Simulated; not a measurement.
# Charge state +1 of V_B in BP (F-43m), part 2 of 2

Wanted: the geometry of V_B at charge +1 in BP (F-43m), and the states that it brings. We take a cell of 54 host atoms with 1 B taken out.

Plane-wave PAW DFT, r2SCAN; relaxation and single points of a defect supercell at fixed charge in a uniform background.

So far: Set-up; Relaxing the atoms, r2SCAN.

### 3. Single point on the relaxed structure

Level of this step: plane-wave PAW DFT, r2SCAN; single point of a charged defect supercell on the structure relaxed with r2SCAN; PAW set soft_1.

This run also reports how far each state near the gap is spread, and the spin density at the nuclei.

The input, qp1_M2.point/input.yaml:

```yaml
crystal:
  checkpoint: "../qp1_M2.relax.run"
  host: checkpoint
total_charge: 1
basis:
  ecutwfc: 500
  xc_grid: 2
hamiltonian:
  xc: r2scan
  pseudopotentials: { kind: paw, paw: { folder: soft_1 } }
kpoints:
  mp_grid: { grid: [2, 2, 2], shift: [0.5, 0.5, 0.5] }
magnetization:
  spin_polarized: true
  initial_magnetization: 2
  spin_locking: { lock_magnetization: hard }
scf:
  occupations: { method: fixed }
  max_iter: 60
output:
  forces: true
  eigenvalues: true
  charged_corrections:
    epsilon: 9.31
    static_epsilon: 9.42
    defect_position: [0.666667, 0.333333, 0.666667]
  eigenstates: { localisation: true }
  populations: true
  efg: {}
checkpoint:
  read: "../qp1_M2.relax.run"
  write: "../qp1_M2.point.run"
  compress: false
  write_wavefunctions: false
  write_every: 100000
```

Run with:

```bash
dft run input.yaml --threads 4 --pin off --max-ram 7536MiB --backend cpu --events-out ev --progress --plain --runs-dir out
```

Numbers of over 12 decimals in the logs are rounded to 6 here.

The log of the run:

```text
[...]
crystal.checkpoint: the structure is that of <dir>, a `relax` run, at its step 6: its result, under r2scan at a charge of 1 e; 53 atoms read, 0 with a starting moment; crystal.structure_sha256 for this input is
[...]
Crystal: 53 atoms, lattice volume = 575.102 Å³
Basis set: ecut = 500 eV, 14553 PW (Γ), exchange–correlation on 144×144×144 points (8 copies of the dense FFT grid, shifted against one another)
Bands: 160, of which v1, the nominal top of the filled ones, is band 106 counted from 1 (105 counted from 0)
Symmetry: 1 space group operations
[...]
k-points: 4 of 8 (time reversal used)
[...]
Stability of the state it starts from, as read at its close in the collinear treatment: not read, because the mixer in use, unlike msr1, does not test its closes by its own steps (another_mixer); its run was given moments
Starting moments: Σ|m| = 2 μB on 53 of 53 sites; this step starts from the density that it was given
[...]
SCF iter   1: F=—  HF=-24597.311887 eV  |F-HF|=—  |Δ(HF+E_count)|=         —  Δρ=4.94e-7 (↑4.66e-7 ↓4.94e-7)  dr2=4.20e-9  dr2_τ=1.35e-11  dr2_m=6.25e-11  M=2.000 μB ∫|m|=2.120 μB  β_m=1.20  ethr=6.29e-12  ⟨swp⟩=3.5  Hψ=3006  notcnv=0
[...]
SCF iter   2: F=-24597.311887 eV  HF=-24597.311887 eV  |F-HF|=9.75e-10  |Δ(HF+E_count)|=   1.11e-9  Δρ=3.68e-7 (↑3.51e-7 ↓3.68e-7)  dr2=2.33e-9  dr2_τ=7.08e-12  dr2_m=2.37e-11  M=2.000 μB ∫|m|=2.120 μB  ethr=1.98e-12  ⟨swp⟩=2.0  Hψ=2065  notcnv=0
SCF 1 converged in 2 iterations: F = -24597.311887 eV  dr2 = 2.33e-9
[...]
this state was not tested for a lower state beside it, because the mixer in use, unlike msr1, does not test its closes by its own steps (another_mixer; see scf.mixing.algorithm and scf.lower_state_search)
SCF converged after 2 iterations
Magnetization: 2.0000 μB (107.0000 up, 105.0000 down)
Absolute magnetization: 2.1240 μB (∫|ρ↑−ρ↓|, with the PAW one-centre terms)
[...]
Per-site moments (μB) at R_I (Å): [(0.00197785, 0.784383), (0.016763, 0.783282), (0.00154072, 0.784518), [... 50 left out ...]
Free energy (F): -24597.311887 eV
[...]
Internal energy: -24597.311887 eV  (E = F + TS)
E sigma→0 (E₀):  -24597.311887 eV
Fermi energy:    10.338856 (↑ 10.732883, ↓ 9.758080) eV
[...]
--- Forces (eV/Å), atoms counted from 1 ---
  atom   1  B     -0.00043846     0.00008074    -0.00023959
  atom   2  P     -0.00067039    -0.00061918    -0.00067169
  [... 2 atoms left out ...]
  atom   5  B     -0.00034946     0.00043809     0.00039461
  [... 3 atoms left out ...]
  atom   9  B     -0.00054917     0.00184663     0.00022136
  [... 1 atom left out ...]
  atom  11  B     -0.00085667     0.00105032    -0.00005395
  [... 10 atoms left out ...]
  atom  22  P      0.00034331    -0.00137351    -0.00085050
  [... 1 atom left out ...]
  atom  24  P      0.00261489    -0.00131459    -0.00257914
  [... 3 atoms left out ...]
  atom  28  P     -0.00290320     0.00073900    -0.00145731
  [... 6 atoms left out ...]
  atom  35  B      0.00134651    -0.00126628     0.00035300
  [... 4 atoms left out ...]
  atom  40  P     -0.00204141    -0.00148009     0.00065824
  [... 9 atoms left out ...]
  atom  50  B      0.00063585    -0.00208247     0.00200696
  [... 1 atom left out ...]
  atom  52  B      0.00099184     0.00009051     0.00063930
  [... 1 atom left out ...]
  max |Σ_I F_I| component: 4.17e-4 eV/Å
--- PAW observables at the nuclei: V_zz in 10²¹ V/m², potentials from the cell's mean, atoms counted from 1 ---
  [... 8 lines on atoms farther from the defect left out ...]
  atom   5  B  V_zz =    +0.528848   η = 0.3072   by run symmetry: allowed
            electrostatic potential = -327.299881 V   contact ρ = 485.241040 e/Å³   contact ρ_s (e/Å³): all electrons +0.044532, valence +0.043055
  [... 6 lines on atoms farther from the defect left out ...]
  atom   9  B  V_zz =    +0.420338   η = 0.2861   by run symmetry: allowed
[...]
atom  11  B  V_zz =    +0.343674   η = 0.3028   by run symmetry: allowed
[...]
atom  22  P  V_zz =    +2.489371   η = 0.1003   by run symmetry: allowed
[...]
atom  24  P  V_zz =    +4.972006   η = 0.0923   by run symmetry: allowed
[...]
atom  28  P  V_zz =    +6.556106   η = 0.0666   by run symmetry: allowed
[...]
atom  35  B  V_zz =    +0.526965   η = 0.3084   by run symmetry: allowed
[...]
atom  40  P  V_zz =    +6.700703   η = 0.0615   by run symmetry: allowed
[...]
atom  50  B  V_zz =    +0.406900   η = 0.2846   by run symmetry: allowed
[...]
atom  52  B  V_zz =    +0.338237   η = 0.2987   by run symmetry: allowed
[...]
--- Charged-cell corrections in eV (Makov–Payne, q = +1.000 e, ε = 9.310 of the electrons, 9.420 with the ions) ---
[...]
E_corr1          = +0.268594  (monopole, q²α_M/2εL)
  F Makov-Payne    = n/a  (the rows are of the electrons' constant alone; dft place-levels tells what screens the charge)
[...]
--- Band table (eV; the first three rows and the last of 8) ---
[...]
[... further k-points left out ...]
--- Löwdin populations: 53 sites ---
  site symbol       q [e]    m [muB]
     0      B      3.6998     0.0028
     1      P      4.1912     0.0345
  [... 2 atoms left out ...]
     4      B      3.6717     0.0019
  [... 3 atoms left out ...]
     8      B      3.6784     0.0134
  [... 1 atom left out ...]
    10      B      3.6853     0.0321
  [... 10 atoms left out ...]
    21      P      4.4587     0.5268
  [... 1 atom left out ...]
    23      P      4.4145     0.3629
  [... 3 atoms left out ...]
    27      P      4.3913     0.2566
  [... 6 atoms left out ...]
    34      B      3.6717     0.0013
  [... 4 atoms left out ...]
    39      P      4.3891     0.2459
  [... 9 atoms left out ...]
    49      B      3.6790     0.0139
  [... 1 atom left out ...]
    51      B      3.6854     0.0318
  [... 1 atom left out ...]
  spilling = 0.008814 (of n_electrons = 212.000000)
```

Elapsed: 49 s, on 4 threads of Arm Neoverse V1, shared host; peak memory 2.7 GiB.

States next to the filling edge at the first k-point, on the run's own zero (eigenstates.tsv). The participation number counts the atoms that a state is spread over, of 53; bands count from 0.

```csv
spin,band,energy (eV),occupation,participation,largest share on,share
down,99,8.724,1.00,46.4,B25,0.03
down,100,8.983,1.00,44.6,P46,0.03
down,101,8.987,1.00,44.4,P30,0.03
down,102,9.110,1.00,43.9,P47,0.04
down,103,9.750,1.00,41.7,P40,0.04
down,104,9.758,1.00,42.2,P24,0.05
down,105,10.777,0.00,6.9,P22,0.35
down,106,11.211,0.00,9.9,P40,0.21
down,107,11.280,0.00,9.0,P24,0.29
down,108,12.228,0.00,51.5,P44,0.03
down,109,12.230,0.00,51.6,P24,0.03
up,101,8.943,1.00,43.6,P30,0.04
up,102,8.999,1.00,39.6,P22,0.05
up,103,9.624,1.00,36.5,P24,0.08
up,104,9.647,1.00,37.3,P40,0.06
up,105,9.952,1.00,9.8,P22,0.28
up,106,10.733,1.00,13.5,P24,0.22
up,107,10.817,0.00,12.7,P40,0.19
up,108,12.177,0.00,52.1,P12,0.02
up,109,12.183,0.00,52.0,P44,0.03
up,110,12.200,0.00,51.8,P14,0.03
up,111,12.542,0.00,49.7,P46,0.03
```

Under r2SCAN at the first k-point of a 2×2×2 shifted mesh, the highest filled state is spin up, spread over 13 of 53 atoms, and the lowest empty one, 0.04 eV above it, is spin down, spread over 7 of 53 atoms.

Löwdin populations of the atoms near the centre, and their excess over far atoms of the same element, which can also hold differences between inequivalent host sites (the log counts sites from 0):

```csv
atom,distance from the centre (Å),electrons,excess
P40,1.89,4.389,0.194
P28,1.89,4.391,0.196
P22,1.89,4.459,0.263
P24,1.90,4.414,0.219
B5,3.08,3.672,-0.028
B35,3.08,3.672,-0.028
B9,3.09,3.678,-0.021
B50,3.09,3.679,-0.021
```

The largest moments in the atoms' spheres: P22 0.18, P24 0.12, P28 0.09, P40 0.08, P20 0.03, P34 0.02 μB.

Isotropic hyperfine couplings from the contact spin densities (Fermi contact term with core polarisation, no dipolar part), the largest:

```csv
atom,isotope,distance from the centre (Å),contact spin density (e/Å³),A (MHz)
P22,31P,1.89,3.31,443.8
P24,31P,1.90,2.29,307.1
P28,31P,1.89,1.74,233.8
P40,31P,1.89,1.69,226.8
P20,31P,4.80,0.601,80.6
P34,31P,4.79,0.562,75.5
P4,31P,4.79,0.558,74.9
P32,31P,4.79,0.513,68.8
P2,31P,4.79,0.511,68.6
P16,31P,4.80,0.492,66.1
```

From the caveats of place-levels on the r2SCAN run of this state at a 2×2×2 shifted mesh, each cut to its opening words:

- charge +1 (2 μB): it parts from the run at its places by a charge that spreads by about 1.5 Å along one vector (1.3 Å or more is wide), by its potential at epsilon 9.31, taken [...]
- charge +1 (2 μB): its alignment with the host at atomic sites is doubtful: the mean over the far sites moves by -0.1481 eV from their farther parts to their nearer, more than [...]
- charge +1 (2 μB): its moments are held at its close (magnetization.spin_locking), by a field of 0.138 eV a Bohr magneton, and its energy and levels are of the state that this [...]
- charge +1 (2 μB): filled levels lie above empty ones at the fixed electron count
- charge +1 (2 μB): flagged: stability check not made

### 4. Summary of results

| Property | Result |
| --- | --- |
| charge | +1 |
| total moment | 2.00 μB, locked in the input |
| energy over the lowest state of this charge, uncorrected | 0.49 eV |
| energy gained in the first finished relaxation of this state as set up | 1.97 eV, from the randomly displaced start |
| largest displacement from the ideal sites | 0.03 Å |
| atoms nearest to the centre | P 1.89, P 1.89, P 1.89, P 1.90, B 3.08, B 3.08, B 3.09, B 3.09, B 3.09, B 3.09, B 3.10, B 3.10, B 3.10, B 3.11 Å |
| correction by place-levels, image charge and alignment (r2SCAN) | -0.07 eV |
| highest filled state at the first k-point | spin up, spread over 13 of 53 atoms |
| lowest empty state at the first k-point | 0.04 eV above it, spin down, spread over 7 of 53 atoms |
| largest contact hyperfine coupling | 444 MHz (31P, P22) |

At charge +1 the cell relaxes by 1.97 eV from its start (a figure that depends in part on that start) in its first finished relaxation; after the last one (r2SCAN) atoms stand up to 0.03 Å from the ideal sites; at the first k-point the highest filled state is spread over 13 of 53 atoms and the lowest empty one lies 0.04 eV above it. place-levels (r2SCAN) holds charge +1 at 0 μB (lowest) and 2 μB (0.50 eV over the lowest), and puts (+1/0) at 0.17 eV above the valence top, with a gap of 1.27 eV. Another run of this charge, with another spin or start, lies 0.49 eV lower under r2SCAN at a 2×2×2 shifted mesh, so this is not the ground state. The energy fell by 1.972 eV from the randomly displaced start; against the sites as typed, B5 ends farthest off, by 0.03 Å, once the mean shift is taken out. Limits: r2SCAN makes the gap too small and tends to spread out bound carriers.

[Logs are printed without paths, hosts, clocks, repeated set-up lines and the standing remarks that a program may print on its own settings, such as how far it seeks lower states.]

[Hosts, paths, dates, database ids (printed as entryN), source tags and the programs' standing remarks are cut or masked in the printed files.]

[A defect's name tells the site on which it was built; relaxed atoms can leave that site.]

[For some hosts the program warned that the k-mesh of the response run may be too coarse for force constants and the static dielectric constant; such warnings are not shown here.]
